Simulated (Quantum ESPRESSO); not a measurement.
# Bands by layer and vacuum level of monolayer AlClO, part 4 of 6

How far below the vacuum do the levels of monolayer AlClO lie, and where along the normal do they sit?

Quantum ESPRESSO 7.5; DFT, PBEsol, plane waves, ultrasoft GBRV pseudopotentials, scalar-relativistic.

So far, gap on the k-mesh (eV): step 2 (the crystal that the slab is cut from) 3.41.

## (6) Projected DOS and spectra

projwfc.x splits the states by atom and shell, which the spectra need, since each shell has its own cross section.

File projwfc.in:

```
&projwfc
  prefix = 'pes'
  outdir = './tmp'
  filpdos = 'pes'
  ngauss = 0
  degauss = 0.00882
  DeltaE = 0.05
  Emin = -29.68
  Emax = 12.32
/
```

Started as:

```
$ OMP_NUM_THREADS=1 mpirun -n 4 projwfc.x -in projwfc.in > projwfc.out
```

Log:

```text
[banner, memory and clock lines left out]
Program PROJWFC v.7.5 starts

          URL

     ./tmp/pes.save/

     IMPORTANT: XC functional enforced from input :
     Exchange-correlation= PBESOL
                           (   1   4  10   8   0   0   0)
     Any further DFT definition will be discarded
     Please, verify this is what you really want

     negative rho (up, down):  3.113E-02 0.000E+00

     Gaussian broadening (read from input): ngauss,degauss=   0    0.008820

     Calling projwave ....
     one sub-group per band group will be used

     linear algebra parallelized on   4 procs

  Problem Sizes
  natomwfc =           24
  nx       =           12
  nbnd     =           24
  nkstot   =           25
  npwx     =         1632
  nkb      =           80

     Atomic states used for projection
     (read from pseudopotential files):

     state #   1: atom   1 (Cl ), wfc  1 (l=0 m= 1)
     state #   2: atom   1 (Cl ), wfc  2 (l=1 m= 1)
     state #   3: atom   1 (Cl ), wfc  2 (l=1 m= 2)
     state #   4: atom   1 (Cl ), wfc  2 (l=1 m= 3)
     state #   5: atom   2 (Al ), wfc  1 (l=0 m= 1)
     state #   6: atom   2 (Al ), wfc  2 (l=1 m= 1)
     state #   7: atom   2 (Al ), wfc  2 (l=1 m= 2)
     state #   8: atom   2 (Al ), wfc  2 (l=1 m= 3)
     state #   9: atom   3 (O  ), wfc  1 (l=0 m= 1)
     state #  10: atom   3 (O  ), wfc  2 (l=1 m= 1)
     state #  11: atom   3 (O  ), wfc  2 (l=1 m= 2)
     state #  12: atom   3 (O  ), wfc  2 (l=1 m= 3)
     state #  13: atom   4 (O  ), wfc  1 (l=0 m= 1)
     state #  14: atom   4 (O  ), wfc  2 (l=1 m= 1)
     state #  15: atom   4 (O  ), wfc  2 (l=1 m= 2)
     state #  16: atom   4 (O  ), wfc  2 (l=1 m= 3)
     state #  17: atom   5 (Al ), wfc  1 (l=0 m= 1)
     state #  18: atom   5 (Al ), wfc  2 (l=1 m= 1)
     state #  19: atom   5 (Al ), wfc  2 (l=1 m= 2)
     state #  20: atom   5 (Al ), wfc  2 (l=1 m= 3)
     state #  21: atom   6 (Cl ), wfc  1 (l=0 m= 1)
     state #  22: atom   6 (Cl ), wfc  2 (l=1 m= 1)
     state #  23: atom   6 (Cl ), wfc  2 (l=1 m= 2)
     state #  24: atom   6 (Cl ), wfc  2 (l=1 m= 3)

 k =   0.0000000000  0.0000000000  0.0000000000
==== e(   1) =   -22.22282 eV ====
     psi = 0.302*[#   9]+0.302*[#  13]+0.132*[#   5]+0.132*[#  17]+0.057*[#   6]
          +0.057*[#  18]+0.004*[#   1]+0.004*[#  21]+0.002*[#  10]+0.002*[#  14]
          +0.002*[#   2]+0.002*[#  22]
    |psi|^2 = 0.997
==== e(   2) =   -19.44210 eV ====
     psi = 0.477*[#   9]+0.477*[#  13]+0.019*[#   6]+0.019*[#  18]+0.001*[#   5]
          +0.001*[#  17]
    |psi|^2 = 0.995
==== e(   3) =   -17.11626 eV ====
     psi = 0.360*[#   1]+0.360*[#  21]+0.101*[#   6]+0.101*[#  18]+0.026*[#   5]
          +0.026*[#  17]+0.007*[#   9]+0.007*[#  13]+0.003*[#  10]+0.003*[#  14]
          +0.002*[#   2]+0.002*[#  22]
    |psi|^2 = 0.998
==== e(   4) =   -16.93537 eV ====
     psi = 0.397*[#   1]+0.397*[#  21]+0.058*[#   6]+0.058*[#  18]+0.033*[#   5]
          +0.033*[#  17]+0.009*[#   9]+0.009*[#  13]+0.002*[#   2]+0.002*[#  22]

    |psi|^2 = 0.998
==== e(   5) =    -9.16306 eV ====
     psi = 0.381*[#  12]+0.381*[#  16]+0.112*[#   8]+0.112*[#  20]+0.004*[#   4]
          +0.004*[#  24]
    |psi|^2 = 0.995
==== e(   6) =    -8.23853 eV ====
     psi = 0.224*[#  10]+0.224*[#  14]+0.149*[#   2]+0.149*[#  22]+0.066*[#   5]
          +0.066*[#  17]+0.041*[#   1]+0.041*[#  21]+0.010*[#   6]+0.010*[#  18]
          +0.002*[#   9]+0.002*[#  13]
    |psi|^2 = 0.983
==== e(   7) =    -7.08934 eV ====
     psi = 0.415*[#  11]+0.415*[#  15]+0.075*[#   7]+0.075*[#  19]+0.006*[#   3]
          +0.006*[#  23]
    |psi|^2 = 0.994
==== e(   8) =    -6.04580 eV ====
     psi = 0.301*[#   2]+0.301*[#  22]+0.121*[#  10]+0.121*[#  14]+0.033*[#   9]
          +0.033*[#  13]+0.023*[#   5]+0.023*[#  17]+0.008*[#   1]+0.008*[#  21]
          +0.003*[#   6]+0.003*[#  18]
    |psi|^2 = 0.979
==== e(   9) =    -5.50214 eV ====
     psi = 0.331*[#  10]+0.331*[#  14]+0.124*[#   2]+0.124*[#  22]+0.019*[#   6]
          +0.019*[#  18]+0.011*[#   1]+0.011*[#  21]+0.008*[#   5]+0.008*[#  17]

    |psi|^2 = 0.989
==== e(  10) =    -5.21216 eV ====
     psi = 0.382*[#  12]+0.382*[#  16]+0.062*[#   8]+0.062*[#  20]+0.055*[#   4]
          +0.055*[#  24]
    |psi|^2 = 0.998
==== e(  11) =    -4.04040 eV ====
     psi = 0.307*[#   2]+0.307*[#  22]+0.187*[#  10]+0.187*[#  14]
    |psi|^2 = 0.990
==== e(  12) =    -4.02335 eV ====
     psi = 0.411*[#  11]+0.411*[#  15]+0.080*[#   3]+0.080*[#  23]+0.003*[#   7]
          +0.003*[#  19]
    |psi|^2 = 0.987
==== e(  13) =    -3.65241 eV ====
     psi = 0.478*[#   4]+0.478*[#  24]+0.012*[#  12]+0.012*[#  16]+0.006*[#   8]
          +0.006*[#  20]
    |psi|^2 = 0.992
==== e(  14) =    -3.58526 eV ====
     psi = 0.420*[#   4]+0.420*[#  24]+0.072*[#  12]+0.072*[#  16]+0.004*[#   8]
          +0.004*[#  20]
    |psi|^2 = 0.993
==== e(  15) =    -3.41900 eV ====
     psi = 0.386*[#   3]+0.386*[#  23]+0.084*[#  11]+0.084*[#  15]+0.028*[#   7]
          +0.028*[#  19]
    |psi|^2 = 0.995
==== e(  16) =    -3.39470 eV ====
     psi = 0.469*[#   3]+0.469*[#  23]+0.015*[#  11]+0.015*[#  15]+0.009*[#   7]
          +0.009*[#  19]
    |psi|^2 = 0.986
[...]
psi = 0.275*[#   5]+0.275*[#  17]+0.069*[#   9]+0.069*[#  13]+0.056*[#   2]
          +0.056*[#  22]+0.043*[#   1]+0.043*[#  21]+0.009*[#   6]+0.009*[#  18]

[...]
+0.028*[#  21]+0.019*[#   2]+0.019*[#  22]+0.016*[#   6]+0.016*[#  18]
          +0.001*[#   9]+0.001*[#  13]
[...]
+0.021*[#  21]+0.003*[#   9]+0.003*[#  13]+0.002*[#  10]+0.002*[#  14]

[...]
+0.008*[#  18]+0.003*[#   2]+0.003*[#  22]
[...]
+0.015*[#  17]+0.005*[#   9]+0.005*[#  13]+0.001*[#  10]+0.001*[#  14]

[...]
+0.007*[#  10]+0.007*[#  14]+0.007*[#  17]+0.004*[#   1]+0.004*[#  21]
          +0.002*[#   2]+0.002*[#  22]
[...]
+0.020*[#  21]+0.019*[#  10]+0.019*[#  14]+0.001*[#   5]+0.001*[#  17]

[...]
+0.005*[#  22]+0.002*[#   1]+0.002*[#  21]+0.001*[#   6]+0.001*[#  18]

[...]
k =   0.0000000000  0.1078669288  0.0000000000
[...]
+0.052*[#  18]+0.027*[#   8]+0.027*[#  20]+0.004*[#   1]+0.004*[#  21]
          +0.002*[#  10]+0.002*[#  14]+0.001*[#   2]+0.001*[#  22]
[...]
+0.016*[#  18]
[...]
+0.027*[#  17]+0.004*[#   9]+0.004*[#  13]+0.003*[#  10]+0.003*[#  14]
          +0.002*[#   2]+0.002*[#  22]
[...]
+0.031*[#  17]+0.009*[#   9]+0.009*[#  13]+0.002*[#   8]+0.002*[#  20]
[...]
+0.031*[#  19]
[...]
+0.010*[#  19]
[...]
+0.005*[#  24]
[...]
+0.003*[#  12]+0.003*[#  16]+0.001*[#   9]+0.001*[#  13]
[...]
+0.001*[#   4]+0.001*[#  24]
[...]
+0.004*[#   4]+0.004*[#  24]+0.002*[#   5]+0.002*[#  17]
[...]
+0.001*[#   2]+0.001*[#  22]
[...]
+0.002*[#   6]+0.002*[#  18]+0.001*[#  12]+0.001*[#  16]
[...]
k =   0.0000000000  0.2157338576  0.0000000000
[...]
+0.001*[#  12]+0.001*[#  16]
[...]
+0.002*[#   2]+0.002*[#  22]
[...]
+0.022*[#   8]+0.022*[#  20]+0.012*[#   9]+0.012*[#  13]
[...]
+0.006*[#   6]+0.006*[#  18]+0.006*[#  21]
[...]
+0.011*[#  13]+0.010*[#   6]+0.010*[#  18]
[...]
+0.006*[#  13]+0.003*[#  12]+0.003*[#  16]
[...]
+0.001*[#   6]+0.001*[#  18]
[...]
+0.001*[#   9]+0.001*[#  13]
[...]
+0.005*[#   2]+0.005*[#  22]+0.003*[#   6]+0.003*[#  18]
[...]
+0.010*[#  12]+0.010*[#  16]+0.001*[#   8]+0.001*[#  20]
[...]
+0.002*[#  12]+0.002*[#  16]+0.001*[#  10]+0.001*[#  14]
[...]
+0.003*[#  14]+0.001*[#   2]+0.001*[#  22]
[...]
+0.002*[#  10]+0.002*[#  14]+0.002*[#  21]
[...]
k =   0.0000000000  0.3236007863  0.0000000000
[...]
+0.002*[#   1]+0.002*[#  21]+0.002*[#  10]+0.002*[#  14]
[...]
+0.001*[#   1]+0.001*[#  21]
[...]
+0.001*[#  12]+0.001*[#  16]+0.001*[#   9]+0.001*[#  13]
[...]
+0.019*[#   9]+0.019*[#  13]+0.002*[#   8]+0.002*[#  20]
[...]
+0.010*[#  20]+0.003*[#   6]+0.003*[#  18]
[...]
+0.006*[#  21]+0.003*[#   5]+0.003*[#  17]
[...]
+0.001*[#   9]+0.001*[#  13]+0.001*[#  17]
[...]
psi = 0.472*[#  11]+0.472*[#  15]+0.020*[#   7]+0.020*[#  19]
[...]
+0.002*[#   8]+0.002*[#  20]+0.001*[#   9]+0.001*[#  13]
[...]
+0.010*[#  10]+0.010*[#  14]+0.005*[#   8]+0.005*[#  20]
[...]
k =   0.0000000000 -0.4314677151  0.0000000000
[...]
+0.002*[#   1]+0.002*[#  21]+0.002*[#  10]+0.002*[#  14]
[...]
+0.002*[#   1]+0.002*[#  21]+0.002*[#  10]+0.002*[#  14]
[...]
+0.008*[#   2]+0.008*[#  22]+0.003*[#   6]+0.003*[#  18]
[...]
+0.003*[#  21]+0.002*[#  10]+0.002*[#  14]
[...]
+0.003*[#  21]+0.002*[#  10]+0.002*[#  14]
[...]
k =   0.1250000000  0.0000000000  0.0000000000
[...]
+0.005*[#  19]+0.003*[#   5]+0.003*[#  17]
[...]
+0.006*[#  23]+0.004*[#   1]+0.004*[#  21]
[...]
k =   0.1250000000  0.1078669288  0.0000000000
[...]
k =   0.1250000000  0.2157338576  0.0000000000
[...]
k =   0.1250000000  0.3236007863  0.0000000000
[...]
k =   0.1250000000 -0.4314677151  0.0000000000
[...]
k =   0.2500000000  0.0000000000  0.0000000000
[...]
k =   0.2500000000  0.1078669288  0.0000000000
[...]
k =   0.2500000000  0.2157338576  0.0000000000
[...]
k =   0.2500000000  0.3236007863  0.0000000000
[...]
+0.003*[#   2]+0.003*[#  22]+0.001*[#   3]+0.001*[#  23]
[...]
k =   0.2500000000 -0.4314677151  0.0000000000
[...]
+0.003*[#  12]+0.003*[#  16]+0.001*[#  10]+0.001*[#  14]
[...]
+0.003*[#  12]+0.003*[#  16]+0.001*[#  10]+0.001*[#  14]
[...]
+0.002*[#   3]+0.002*[#  23]+0.002*[#   2]+0.002*[#  22]
[...]
+0.002*[#   3]+0.002*[#  23]+0.002*[#   2]+0.002*[#  22]
[...]
+0.003*[#  20]
[...]
+0.003*[#  20]
[...]
+0.002*[#   6]+0.002*[#  18]
[...]
+0.002*[#  13]+0.001*[#   5]+0.001*[#  17]
[...]
+0.002*[#  13]+0.001*[#   5]+0.001*[#  17]
[...]
+0.002*[#   6]+0.002*[#  18]
[...]
+0.002*[#   6]+0.002*[#  18]
[...]
+0.001*[#  10]+0.001*[#  14]
[...]
+0.001*[#  10]+0.001*[#  14]
[...]
+0.002*[#  11]+0.002*[#  15]
[...]
+0.002*[#  11]+0.002*[#  15]
[...]
+0.004*[#   8]+0.004*[#  20]+0.001*[#   6]+0.001*[#  18]
[...]
+0.004*[#   8]+0.004*[#  20]+0.001*[#   6]+0.001*[#  18]
[...]
+0.005*[#  17]+0.004*[#   4]+0.004*[#  24]
[...]
+0.005*[#  17]+0.004*[#   4]+0.004*[#  24]
[...]
k =   0.3750000000  0.0000000000  0.0000000000
[...]
+0.022*[#  17]+0.003*[#  11]+0.003*[#  15]
[...]
+0.001*[#  23]
[...]
+0.003*[#  23]
[...]
+0.003*[#  24]
[...]
+0.009*[#  17]+0.001*[#   1]+0.001*[#  21]
[...]
psi = 0.216*[#   3]+0.216*[#  23]+0.094*[#  11]+0.094*[#  15]+0.091*[#   5]
[...]
+0.015*[#   9]+0.015*[#  13]+0.007*[#   1]+0.007*[#  21]+0.007*[#   2]
          +0.007*[#  22]+0.004*[#   7]+0.004*[#  19]
[...]
psi = 0.205*[#   3]+0.205*[#  23]+0.129*[#  11]+0.129*[#  15]+0.065*[#   5]
          +0.065*[#  17]+0.035*[#   9]+0.035*[#  13]+0.032*[#   2]+0.032*[#  22]
          +0.014*[#   1]+0.014*[#  21]+0.010*[#   7]+0.010*[#  19]+0.003*[#   6]
          +0.003*[#  18]
    |psi|^2 = 0.988
==== e(  10) =    -6.36856 eV ====
     psi = 0.431*[#  12]+0.431*[#  16]+0.064*[#   8]+0.064*[#  20]
    |psi|^2 = 0.990
==== e(  11) =    -5.68606 eV ====
     psi = 0.157*[#   3]+0.157*[#  23]+0.116*[#   2]+0.116*[#  22]+0.101*[#  11]
          +0.101*[#  15]+0.064*[#  10]+0.064*[#  14]+0.030*[#   6]+0.030*[#  18]
          +0.014*[#   7]+0.014*[#  19]+0.013*[#   5]+0.013*[#  17]
    |psi|^2 = 0.993
==== e(  12) =    -4.94933 eV ====
     psi = 0.218*[#   2]+0.218*[#  22]+0.166*[#  11]+0.166*[#  15]+0.056*[#  10]
          +0.056*[#  14]+0.017*[#   6]+0.017*[#  18]+0.013*[#   3]+0.013*[#  23]
          +0.012*[#   7]+0.012*[#  19]+0.006*[#   1]+0.006*[#   5]+0.006*[#  17]
          +0.006*[#  21]
    |psi|^2 = 0.988
==== e(  13) =    -4.47222 eV ====
     psi = 0.247*[#  10]+0.247*[#  14]+0.164*[#   2]+0.164*[#  22]+0.068*[#   3]
          +0.068*[#  23]+0.011*[#  11]+0.011*[#  15]+0.002*[#   5]+0.002*[#  17]
          +0.001*[#   7]+0.001*[#  19]
    |psi|^2 = 0.990
==== e(  14) =    -3.97663 eV ====
     psi = 0.278*[#   2]+0.278*[#  22]+0.194*[#  10]+0.194*[#  14]+0.019*[#   3]
          +0.019*[#  23]+0.001*[#  11]+0.001*[#  15]
    |psi|^2 = 0.990
==== e(  15) =    -3.31707 eV ====
     psi = 0.491*[#   4]+0.491*[#  24]+0.003*[#   8]+0.003*[#  20]
    |psi|^2 = 0.989
==== e(  16) =    -3.23027 eV ====
     psi = 0.490*[#   4]+0.490*[#  24]+0.006*[#  12]+0.006*[#  16]+0.001*[#   8]
          +0.001*[#  20]
    |psi|^2 = 0.994
==== e(  17) =     3.75297 eV ====
     psi = 0.267*[#   5]+0.267*[#  17]+0.061*[#   3]+0.061*[#  23]+0.023*[#  11]
          +0.023*[#  15]+0.022*[#   9]+0.022*[#  13]+0.008*[#  10]+0.008*[#  14]
          +0.004*[#
```

Run time: 1.6 s. Hardware: 4 MPI ranks of Intel Xeon Platinum 8488C (Sapphire Rapids), shared host.

This step gave:

| Item | Value |
| --- | --- |
| zero of energy | valence-band maximum |
| gap from the DOS mesh | 5.936 eV |
| share of occupied states in no projected shell | 0.0076 of the occupied states in the window |

The DOS has structure finer than the step of the table below, so its rows give means over 1 eV, whole bins alone (the curve runs from -19.4 to 9.13 eV). Peaks (eV: height): total -13.7: 4.87, -1.8: 6.46, -0.8: 9.84, 8.2: 5.64; Cl 3p -3.2: 1.95, -1.7: 3.02, -0.8: 6.66; O 2p -6.2: 2.12, -3.1: 2.06, -1.8: 3.07, -0.8: 2.88; Al 3p -13.7: 0.684, -3.2: 0.542, 8.2: 1.48, 8.6: 1.43; Al 3s -6.2: 0.459, 6.9: 1.02, 7.3: 1.37, 8.3: 1.05.

The DOS by E, zero at the valence-band maximum; means over each step; values in states/eV/cell:

```tsv
E (eV)	total	Cl 3p	O 2p	Al 3p	Al 3s	Cl 3s	O 2s
-18	1.34	0.00185	0.0120	0.307	0.0989	0.00262	0.916
-17	1.83	6.0e-4	0.00902	0.304	0.0296	9.4e-4	1.48
-16	0.286	1.1e-5	4.9e-4	0.0176	0.00115	3.4e-5	0.266
-15	0	0	0	0	0	0	0
-14	1.66	0.00967	0.00667	0.249	0.0799	1.29	0.0164
-13	2.34	0.0147	0.00441	0.261	0.0335	2.00	0.0281
-12	0	0	0	0	0	0	0
-11	0	0	0	0	0	0	0
-10	0	0	0	0	0	0	0
-9	0	0	0	0	0	0	0
-8	0	0	0	0	0	0	0
-7	0.469	0.0222	0.327	0.0167	0.0961	0.00122	0.00270
-6	1.96	0.101	1.37	0.134	0.268	0.0341	0.0435
-5	2.10	0.379	1.17	0.260	0.134	0.0825	0.0459
-4	2.86	0.783	1.45	0.362	0.139	0.0435	0.0535
-3	2.75	1.03	1.27	0.284	0.0638	0.0309	0.0455
-2	5.03	2.44	2.12	0.295	0.0421	0.0458	0.0253
-1	6.71	4.10	2.38	0.115	0.0142	0.0153	0.0134
0	2.12	1.86	0.211	0.0300	0.00120	0.00134	4.0e-4
1	0	0	0	0	0	0	0
2	0	0	0	0	0	0	0
3	0	0	0	0	0	0	0
4	0	0	0	0	0	0	0
5	0	0	0	0	0	0	0
6	0.138	0.0165	0.00195	0.0110	0.0637	0.0114	0.0189
7	2.05	0.265	0.101	0.234	0.770	0.0467	0.0957
8	4.28	0.283	0.137	1.06	0.701	0.106	0.202
```

This run's widths, added to any smearing of the DOS itself: Gaussian 0.3 eV, Lorentzian 0.2 eV. The intensity by binding energy, zero at the valence-band maximum; values in % of the maximum within 13 eV:

```tsv
binding energy (eV)	21.2 eV	150 eV	1486.7 eV	5950 eV	8047.8 eV
-1	1.85	1.87	1.43	0.455	0.358
0	27.1	27.3	23.5	6.97	5.30
1	93.1	93.1	64.8	19.2	14.7
2	63.3	64.2	42.3	13.6	10.9
3	34.1	35.6	22.9	8.27	6.86
4	31.3	33.4	20.2	8.17	7.04
5	22.9	25.4	16.7	8.97	8.25
6	20.6	22.3	11.5	6.28	5.81
7	5.63	5.97	3.12	1.68	1.55
8	0.590	0.697	0.571	0.356	0.335
9	0.314	0.437	0.508	0.371	0.357
10	0.209	0.388	0.637	0.530	0.518
11	0.152	0.482	1.09	0.996	0.986
12	-	1.11	3.24	3.14	3.13
13	-	30.3	100	100	100
14	-	13.8	45.0	44.7	44.6
15	-	1.14	2.93	2.58	2.54
16	-	3.97	7.16	4.33	3.95
17	-	27.5	47.3	26.5	23.8
18	-	18.2	31.4	17.8	16.0
19	-	7.25	13.0	7.65	6.93
```

Maxima picked by a test of local sharpness, so broad peaks and shoulders can be missing; peaks within 0.45 eV of a curve's cut are left out. Valence peaks, by row:

```tsv
photon energy (eV)	binding energy (eV)	height (% of the maximum within 13 eV)	main shell	its share (%)
21.2	6.144	21.87	O 2p	89.75
21.2	4.744	27.37	O 2p	67.92
21.2	3.194	38.79	O 2p	51.05
21.2	1.694	70.53	Cl 3p	54.32
21.2	0.8442	100	Cl 3p	69.95
150	17.29	31.01	O 2s	95.3
150	13.49	40.43	Cl 3s	92.51
150	6.144	23.7	O 2p	79.65
150	4.744	30.16	O 2p	59.27
150	3.194	40.54	O 2p	46.97
150	1.744	70.89	Cl 3p	54.35
150	0.8442	100	Cl 3p	70.27
1487	17.29	53.05	O 2s	96.98
1487	13.44	133	Cl 3s	97.05
1487	6.144	12.45	Al 3s	29.78
1487	4.744	19.74	Cl 3p	40.64
1487	4.144	20.72	Cl 3p	53.61
1487	3.194	25.74	Cl 3p	68.57
1487	1.744	44.19	Cl 3p	81.43
1487	0.7942	72.97	Cl 3p	91.05
5950	17.29	29.77	O 2s	96.59
5950	13.44	132.6	Cl 3s	98.33
5950	6.144	6.874	Al 3s	44.18
5950	4.794	10.07	Cl 3s	46.19
5950	3.144	9.134	Cl 3p	57.02
5950	1.994	13.64	Cl 3p	73.86
5950	0.7942	21.61	Cl 3p	90.65
8048	17.29	26.67	O 2s	96.42
8048	13.44	132.6	Cl 3s	98.48
8048	6.144	6.368	Al 3s	45.76
8048	4.844	9.188	Cl 3s	51.87
8048	3.144	7.55	Cl 3p	52.18
8048	2.094	10.93	Cl 3p	66.88
8048	0.7942	16.57	Cl 3p	89.43
```

The intensity has structure finer than the step of the table below, so its rows give means over 1 eV, whole bins alone (the curve runs from -19.4 to 1.43 eV). Peaks (eV: height): Cl K-beta -0.8: 100.0; Cl K-beta, E along x -2.3: 52.3, -0.9: 75.7; Cl K-beta, E along y -0.6: 154; Cl K-beta, E along z -1.1: 98.9; Cl L2,3 -13.6: 99.4.

Shapes are the site's partial DOS without matrix elements, which overweights lines from ligand s bands. The intensity by emission energy less the core level's binding energy, zero at the valence-band maximum; means over each step; 7 of 14 lines; values in % of the unpolarised maximum:

```tsv
emission energy less the core level's binding energy (eV)	Cl K-beta	Cl K-beta, E along x	Cl K-beta, E along y	Cl K-beta, E along z	Cl L2,3	Al K-beta	Al K-beta, E along x
-18	0.161	0.154	0.117	0.212	0.156	70.6	71.4
-17	0.157	0.157	0.132	0.182	0.151	64.7	65.3
-16	0.168	0.170	0.147	0.186	0.240	13.1	11.4
-15	0.212	0.216	0.170	0.251	0.761	7.27	6.35
-14	0.443	0.456	0.210	0.663	40.6	54.3	38.8
-13	0.549	0.592	0.255	0.802	62.5	59.0	94.8
-12	0.351	0.367	0.278	0.409	1.24	6.51	10.3
-11	0.395	0.420	0.334	0.432	0.291	2.40	3.02
-10	0.501	0.542	0.415	0.545	0.139	1.71	1.90
-9	0.677	0.754	0.534	0.744	0.0849	1.75	1.73
-8	1.02	1.21	0.727	1.13	0.0633	2.58	2.17
-7	2.17	3.01	1.17	2.34	0.132	9.40	4.97
-6	4.78	5.43	1.90	7.02	1.09	32.8	16.3
-5	12.2	16.0	3.38	17.2	2.57	61.6	69.3
-4	22.6	37.4	8.17	22.2	1.47	85.3	99.9
-3	33.0	47.7	16.9	34.5	1.10	73.1	80.2
-2	58.8	47.0	50.5	78.7	1.38	63.8	43.1
-1	88.9	64.6	114	87.9	0.514	32.2	31.3
0	50.9	38.5	89.7	24.4	0.0823	11.0	17.2
```

[end of part 4 of 6]

[Logs are printed without paths, hosts, clocks, repeated set-up lines and the standing remarks that a program may print on its own settings, such as how far it seeks lower states.]

[Hosts, paths, dates, database ids (printed as entryN), source tags and the programs' standing remarks are cut or masked in the printed files.]

[Maps of the electrostatic potential energy from the unnamed code leave out the sawtooth potential of an applied field or a dipole correction, so their vacuum need not be flat; work functions include it.]
